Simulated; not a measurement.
# V_C-As_C in C (Fd-3m), charge 0

How does the lattice of C (Fd-3m) respond to V_C-As_C at charge 0, and which states lie at the filling edge? The model is a cell of 128 host atoms with 1 site emptied and As put on another atom's site.

Calculated with an electronic-structure code; plane-wave PAW DFT, PBEsol and HSE06; relaxation and single points of a defect supercell.

This is a report of a sequence of runs, with most program output left out.

In doubt: a hybrid run on one k-point (steps 3, 4), which bears on gaps, levels and energies.

## 1. Set-up

The cell holds 127 atoms: 126 C and 1 As. Its edges and angles: a = 10.052 Å, b = 10.052 Å, c = 10.052 Å, α = 60.0°, β = 60.0°, γ = 60.0°. It derives from C (space group Fd-3m). Nearest the centre at fractional (0.406, 0.531, 0.531): As54 at 0.77 Å, C53 at 1.94 Å, C85 at 1.94 Å, C84 at 1.94 Å, C55 at 1.94 Å, C78 at 1.94 Å, C61 at 1.94 Å, C56 at 2.63 Å.

The host's dielectric constants go in as inputs: 5.87 for the electrons alone, 5.87 with the ions, from a response run on this crystal (DFPT, PBEsol) at that run's own cell.

The cell's shortest repeat is 10.1 Å.

Spin is on, and the cell's moment is fixed at 1 μB.

## 2. Geometry, PBEsol

Each atom starts 0.05 Å or so off its site in a random direction: a symmetric start keeps its symmetry, and would miss off-centre moves and Jahn–Teller distortions. Forces are taken at one point at (¼, ¼, ¼). The electron count is odd, so at least one spin is unpaired; this run locks the moment at 1 μB.

Contents of q0_M1.relax/input.yaml:

```yaml
crystal:
  lattice:
    - [0.0, 1.77688093, 1.77688093]
    - [1.77688093, 0.0, 1.77688093]
    - [1.77688093, 1.77688093, 0.0]
  atoms:
    - { symbol: C, position: [0.0, 0.0, 0.0] }
    - { symbol: C, position: [0.25, 0.25, 0.25] }
  supercell: [4, 4, 4]
  defects: [{ vacancy: 84 }, { substitution: { at: 53, symbol: As } }]
basis:
  ecutwfc: 420
  xc_grid: 2
hamiltonian:
  xc: pbesol
  pseudopotentials: { kind: paw, paw: { folder: soft_1 }, xc_functional: pbe }
kpoints:
  mp_grid: { grid: [1, 1, 1], shift: [0.25, 0.25, 0.25] }
magnetization:
  spin_polarized: true
  initial_magnetization: 1
  spin_locking: { lock_magnetization: hard }
scf:
  occupations: { method: fixed }
  max_iter: 80
output:
  forces: true
  charged_corrections:
    epsilon: 5.87
    static_epsilon: 5.87
    defect_position: [0.40625, 0.53125, 0.53125]
relax:
  f_tol: 0.02
  max_steps: 60
  random_displacement: { amplitude: 0.05, seed: 4573 }
checkpoint:
  write: "../q0_M1.relax.run"
  compress: false
  write_wavefunctions: true
  write_every: 100000
```

The run is started by

```
dft run input.yaml --threads 8 --pin off --max-ram 18841MiB --backend cpu --events-out ev --progress --plain --runs-dir out
```

It took 2.7 min on 8 threads of Arm Neoverse V2, shared host; peak memory 3.4 GiB.

Relaxation path:

```
step  energy less that of the first step (eV)  largest force component (eV/Å)
   1                                   0.0000                         15.2787
   2                                 -12.7310                          8.0020
   3                                 -16.4689                          5.0770
   4                                 -17.9347                          2.6574
   5                                 -18.6088                          0.9991
   6                                 -17.5294                          4.1673
   7                                 -18.7160                          0.2822
   8                                 -18.7245                          0.0493
   9                                 -18.7251                          0.0322
  10                                 -18.7252                          0.0052
```

Relaxation step 6 was tried and not accepted.

The atoms that moved most (Å, from the sites as typed, ahead of the random displacement, the mean shift of all atoms taken out):

```
atom      dx      dy      dz  length
As54  -0.441   0.441   0.441   0.763
 C84  -0.035  -0.129   0.021   0.136
 C78  -0.035   0.021  -0.129   0.136
 C55   0.042   0.123  -0.028   0.132
 C61   0.042  -0.028   0.123   0.132
 C85   0.125   0.015   0.015   0.127
 C53  -0.118  -0.022  -0.022   0.122
 C86   0.048   0.029   0.009   0.056
```

The largest force component ends at 0.0052 eV/Å, within the tolerance of 0.02 eV/Å. The energy fell by 18.73 eV, counted from the randomly displaced start.

The atoms nearest to the centre after the run:

```
atom  distance (Å)
As54         0.007
 C85         1.988
 C53         1.999
 C84         2.007
 C78         2.010
 C61         2.012
 C55         2.016
 C90         2.668
 C60         2.672
 C79         2.673
 C92         2.675
 C48         2.676
 C86         2.678
 C83         2.678
 C62         2.678
 C77         2.681
```

Among the atoms that came to bonding distance: C85–As54 1.99 Å (from 2.51).

## 3. Relaxing the atoms, HSE06

A change of functional changes the forces, most of all where a carrier localises, so the structure is relaxed again under HSE06.

Contents of q0_M1.hrelax/input.yaml:

```yaml
crystal:
  checkpoint: "../q0_M1.relax.run"
  host: checkpoint
basis:
  ecutwfc: 420
  xc_grid: 2
hamiltonian:
  xc: hse06
  pseudopotentials: { kind: paw, paw: { folder: soft_1 } }
kpoints:
  mp_grid: { grid: [1, 1, 1], shift: [0.25, 0.25, 0.25] }
magnetization:
  spin_polarized: true
  initial_magnetization: 1
  spin_locking: { lock_magnetization: hard }
scf:
  occupations: { method: fixed }
  max_iter: 80
output:
  forces: true
  charged_corrections:
    epsilon: 5.87
    static_epsilon: 5.87
    defect_position: [0.40625, 0.53125, 0.53125]
relax:
  f_tol: 0.03
  max_steps: 40
  escape_saddle: false
checkpoint:
  read: "../q0_M1.relax.run"
  write: "../q0_M1.hrelax.run"
  compress: false
  write_wavefunctions: true
  write_every: 100000
```

It took 15 min on 8 threads; peak memory 5.1 GiB.

Hardly anything moved in the relaxation; the energy changed by under 0.2 meV an atom.

The largest force component ends at 0.0037 eV/Å, within the tolerance of 0.03 eV/Å. The energy fell by 0.00 eV.

Neighbours of the ideal centre at the end:

```
atom  distance (Å)
As54         0.007
 C85         1.984
 C53         1.994
 C84         2.006
 C78         2.009
 C61         2.011
 C55         2.014
 C90         2.669
 C60         2.672
 C79         2.674
 C92         2.676
 C48         2.677
 C86         2.678
 C62         2.680
 C83         2.680
 C56         2.682
```

## 4. Single point

This run also reports how far each state near the gap is spread, and the spin density at the nuclei.

Contents of q0_M1.hybq/input.yaml:

```yaml
crystal:
  checkpoint: "../q0_M1.hrelax.run"
  host: checkpoint
basis:
  ecutwfc: 420
  xc_grid: 2
hamiltonian:
  xc: hse06
  pseudopotentials: { kind: paw, paw: { folder: soft_1 } }
kpoints:
  mp_grid: { grid: [1, 1, 1], shift: [0.25, 0.25, 0.25] }
magnetization:
  spin_polarized: true
  initial_magnetization: 1
  spin_locking: { lock_magnetization: hard }
scf:
  occupations: { method: fixed }
  max_iter: 80
output:
  forces: true
  charged_corrections:
    epsilon: 5.87
    static_epsilon: 5.87
    defect_position: [0.40625, 0.53125, 0.53125]
  eigenvalues: true
  eigenstates: { localisation: true }
  populations: true
  efg: {}
  write_density: true
  write_potential: true
  volumetric_format: npy
checkpoint:
  read: "../q0_M1.hrelax.run"
  write: "../q0_M1.hybq.run"
  compress: false
  write_wavefunctions: false
  write_every: 100000
```

Wall time 4.4 min (8 threads); peak memory 4.6 GiB; 33 min of CPU time.

States next to the filling edge at the first k-point, on the run's own zero (eigenstates.tsv). The participation number counts the atoms that a state is spread over, of 127; bands count from 0.

```
spin  band  energy (eV)  occupation  participation  largest share on  share
down   253       11.645        1.00          115.8               C56   0.01
down   254       11.707        1.00           43.3              As54   0.09
down   255       12.069        1.00          113.2               C53   0.02
down   256       12.459        1.00          105.4               C78   0.01
down   257       12.638        1.00          118.1               C44   0.01
down   258       13.679        1.00           13.8               C53   0.17
down   259       14.653        0.00           14.1               C55   0.13
down   260       18.349        0.00           19.4              As54   0.17
down   261       18.863        0.00          110.3              As54   0.03
down   262       18.875        0.00          120.5              As54   0.02
down   263       18.960        0.00          118.4               C64   0.01
  up   254       11.632        1.00          115.1               C56   0.01
  up   255       12.052        1.00          111.9               C53   0.02
  up   256       12.323        1.00           88.5               C55   0.03
  up   257       12.618        1.00          117.6               C44   0.01
  up   258       13.503        1.00           16.3               C53   0.15
  up   259       13.583        1.00           22.7               C55   0.10
  up   260       18.172        0.00           16.3              As54   0.19
  up   261       18.829        0.00          101.2              As54   0.04
  up   262       18.866        0.00          120.0              As54   0.02
  up   263       18.952        0.00          121.3               C11   0.01
  up   264       18.956        0.00          122.3               C43   0.01
```

Under HSE06 at one point at (¼, ¼, ¼), the highest filled state is spin down, spread over 14 of 127 atoms, and the lowest empty one, 0.97 eV above it, is spin down, spread over 14 of 127 atoms.

Löwdin populations of the atoms near the centre, and their excess over far atoms of the same element, which can also hold differences between inequivalent host sites (the log counts sites from 0):

```
atom  distance from the centre (Å)  electrons  excess
As54                          0.01     13.845       -
 C85                          1.98      4.242   0.256
 C53                          1.99      4.242   0.256
 C84                          2.01      4.162   0.176
 C78                          2.01      4.162   0.176
 C61                          2.01      4.162   0.176
 C55                          2.01      4.162   0.176
 C90                          2.67      3.982  -0.004
```

The largest moments in the atoms' spheres: C84 0.10, C78 0.10, C55 0.10, C61 0.10, As54 -0.01, C89 0.01 μB.

Contact couplings A = (2/3) μ0 ge μB gN μN ρs / (2S h), for each element's most abundant magnetic isotope:

```
atom  isotope  distance from the centre (Å)  contact spin density (e/Å³)  A (MHz)
As54     75As                          0.01                        -2.29   -260.1
 C84      13C                          2.01                        0.347     57.7
 C78      13C                          2.01                        0.347     57.7
 C55      13C                          2.01                        0.346     57.7
 C61      13C                          2.01                        0.346     57.7
 C85      13C                          1.98                       -0.105    -17.5
 C53      13C                          1.99                       -0.105    -17.5
 C82      13C                          4.07                       0.0432      7.2
 C70      13C                          4.08                       0.0432      7.2
 C49      13C                          4.08                       0.0432      7.2
```

Spin density in the ac plane at fractional y = 0.531, through the centre, with atoms of C and As within 0.45 Å of it.

Ten even steps from '0' (-0.02 e/Å³) to '9' (0.21 e/Å³), each cell a mean:
```
1110011211000001111000001001
2110001111100110000001100011
1110110111100011100001111001
1100111100000001110000111000
0000012100011100000000010000
1100012210011111000000000000
0100016962101111100000000000
0000113663110011000000000000
1110011222100000000000100000
0111000110000000000000000000
0000000000121100000000000000
0000000001121000000000000000
0000000000100011000011000000
1000000000001122110001100000
0000000111011267411000000000
0000001111101159721001000000
0000000011110012310001110000
0000000001111001111000000001
1100001100000000111001100011
1100001111000111011011110001
1100000011000111110011211000
0000011101000111110011111010
1000011111000001110000111111
1000011100000111110000011111
```
Columns run along a (10.1 Å), rows up along c (10.1 Å). Atoms in or near the plane, at fractional coordinates: C at (0.00, 0.00), C at (0.06, 0.06), C at (0.00, 0.25), C at (0.06, 0.31), C at (0.00, 0.50), C at (0.07, 0.56), C at (0.00, 0.75), C at (0.07, 0.81), C at (0.25, 0.00), C at (0.31, 0.06), C at (0.25, 0.25), C at (0.31, 0.31), C at (0.26, 0.49), As at (0.41, 0.53) and more.

Electrostatic potential energy in the ac plane at fractional y = 0.531, through the centre, with atoms of C and As within 0.45 Å of it. With pseudopotentials it is smooth inside the atoms' cores, unlike the true potential.

Values in eV, 13 rows by 16 columns, each cell a mean:
```
-21   7  12  -7 -20   8  12  -8 -21   7  12  -8 -22   7  12  -7
 -8  -9  11  11 -12 -12  11  11 -10 -11  11  11  -9  -9  11  12
-11 -31  -7 -13 -14 -27  -5 -15 -14 -28  -4 -12 -12 -30  -5 -10
-27   4   9  -8 -20   6   9 -15 -26   5   9 -17 -26   5   9 -16
 -6   0  13  14   9   2   5   9  -7  -1  13  11  -7   0  13  11
-11 -35  -2   7   8   2  11   3  -6 -26   0  -3 -13 -33  -1  -1
-24  -1   3 -20 -17   3   7   5   4  10   7 -28 -22   1   4 -25
 -8   6  14   7  -9   6   8   3   6  13  14   7  -7   7  14   8
-16 -29   4   7 -16 -28   5   7 -13 -20   7   5 -17 -28   4   6
-19  -9  -1 -26 -19 -12  -2 -26 -19 -12  -2 -30 -19  -8   0 -28
-13   8  13   0 -14   8  13  -1 -16   7  13   0 -11   9  13   1
-15 -20   8  10 -15 -20   9  10 -13 -19   9  10 -14 -20   8  10
-14 -19  -5 -23 -15 -20  -4 -21 -15 -22  -5 -21 -14 -20  -5 -22
```
Columns run along a (10.1 Å; values clipped at the 3rd and 97th percentile), rows up along c (10.1 Å). Atoms in or near the plane, at fractional coordinates: C at (0.00, 0.00), C at (0.06, 0.06), C at (0.00, 0.25), C at (0.06, 0.31), C at (0.00, 0.50), C at (0.07, 0.56), C at (0.00, 0.75), C at (0.07, 0.81), C at (0.25, 0.00), C at (0.31, 0.06), C at (0.25, 0.25), C at (0.31, 0.31), C at (0.26, 0.49), As at (0.41, 0.53) and more.

Valence density in the ac plane at fractional y = 0.531, through the centre, with atoms of C and As within 0.45 Å of it. It is the smooth field of the valence electrons, not physical close to the nuclei.

Values in e/Å³, 13 rows by 16 columns, each cell a mean:
```
 2  1  0  1  2  1  0  1  2  1  0  1  2  1  0  1
 1  1  0  1  1  1  0  0  1  1  0  0  1  1  0  0
 2  2  1  1  2  2  1  1  2  2  1  1  2  2  1  1
 2  1  1  1  1  1  1  1  2  1  1  1  2  1  1  1
 1  1  0  0  1  1  0  1  1  1  0  0  1  1  0  0
 1  2  1  1  1  3 16  3  1  2  1  1  1  2  1  1
 2  1  1  1  1  1 12  6  1  1  1  2  2  1  1  2
 2  1  0  1  2  1  0  1  1  0  0  1  2  1  0  1
 1  2  1  1  1  2  1  1  1  1  1  1  1  2  1  1
 2  1  1  2  2  1  1  2  2  1  1  2  2  1  1  2
 2  1  0  1  2  1  0  1  2  1  0  1  1  1  0  1
 1  1  1  1  1  1  1  1  1  1  1  1  1  1  1  1
 2  1  1  2  2  1  1  1  2  2  1  1  2  1  1  1
```
Columns run along a (10.1 Å), rows up along c (10.1 Å). Atoms in or near the plane, at fractional coordinates: C at (0.00, 0.00), C at (0.06, 0.06), C at (0.00, 0.25), C at (0.06, 0.31), C at (0.00, 0.50), C at (0.07, 0.56), C at (0.00, 0.75), C at (0.07, 0.81), C at (0.25, 0.00), C at (0.31, 0.06), C at (0.25, 0.25), C at (0.31, 0.31), C at (0.26, 0.49), As at (0.41, 0.53) and more.

From the caveats of place-levels on the HSE06 run of this state at one point at (¼, ¼, ¼), each cut to its opening words:

- charge 0 (1 μB): flagged: gap may close across zone
- charge 0 (1 μB): flagged: stability check not made

## 5. Results

```json
{"charge": "0", "total moment": "1.00 μB, locked in the input", "energy gained in the first finished relaxation of this state as set up": "18.73 eV, from the randomly displaced start", "largest displacement from the ideal sites (HSE06)": "0.77 Å, counted against the far atoms", "atoms nearest to the centre (HSE06)": "As 0.01, C 1.98, C 1.99, C 2.01, C 2.01, C 2.01, C 2.01 Å", "highest filled state at the first k-point": "spin down, spread over 14 of 127 atoms", "lowest empty state at the first k-point": "0.97 eV above it, spin down, spread over 14 of 127 atoms", "largest moment in an atom's sphere": "0.10 μB on C84, 2.0 Å from the centre; 3 others come within a tenth of that", "largest contact hyperfine coupling": "-260 MHz (75As, As54)"}
```

**Reading.** At charge 0 the cell relaxes by 18.73 eV from its start (a figure that depends in part on that start) in its first finished relaxation; after the last one (HSE06) atoms stand up to 0.77 Å from the ideal sites; at the first k-point the highest filled state is spread over 14 of 127 atoms and the lowest empty one lies 0.97 eV above it. place-levels (HSE06) holds charge 0 at 1 μB, and puts (+1/0) at 0.55 eV and (0/−1) at 1.65 eV above the valence top, with a gap of 5.29 eV. The energy fell by 18.725 eV from the randomly displaced start; against the sites as typed, As54 ends farthest off, by 0.76 Å, once the mean shift is taken out. Keep in mind: one k-point off the zone centre stands for the whole zone.

[Logs are printed without paths, hosts, clocks, repeated set-up lines and the standing remarks that a program may print on its own settings, such as how far it seeks lower states.]

[Hosts, paths, dates, database ids (printed as entryN), source tags and the programs' standing remarks are cut or masked in the printed files.]

[A defect's name tells the site on which it was built; relaxed atoms can leave that site.]

[For some hosts the program warned that the k-mesh of the response run may be too coarse for force constants and the static dielectric constant; such warnings are not shown here.]
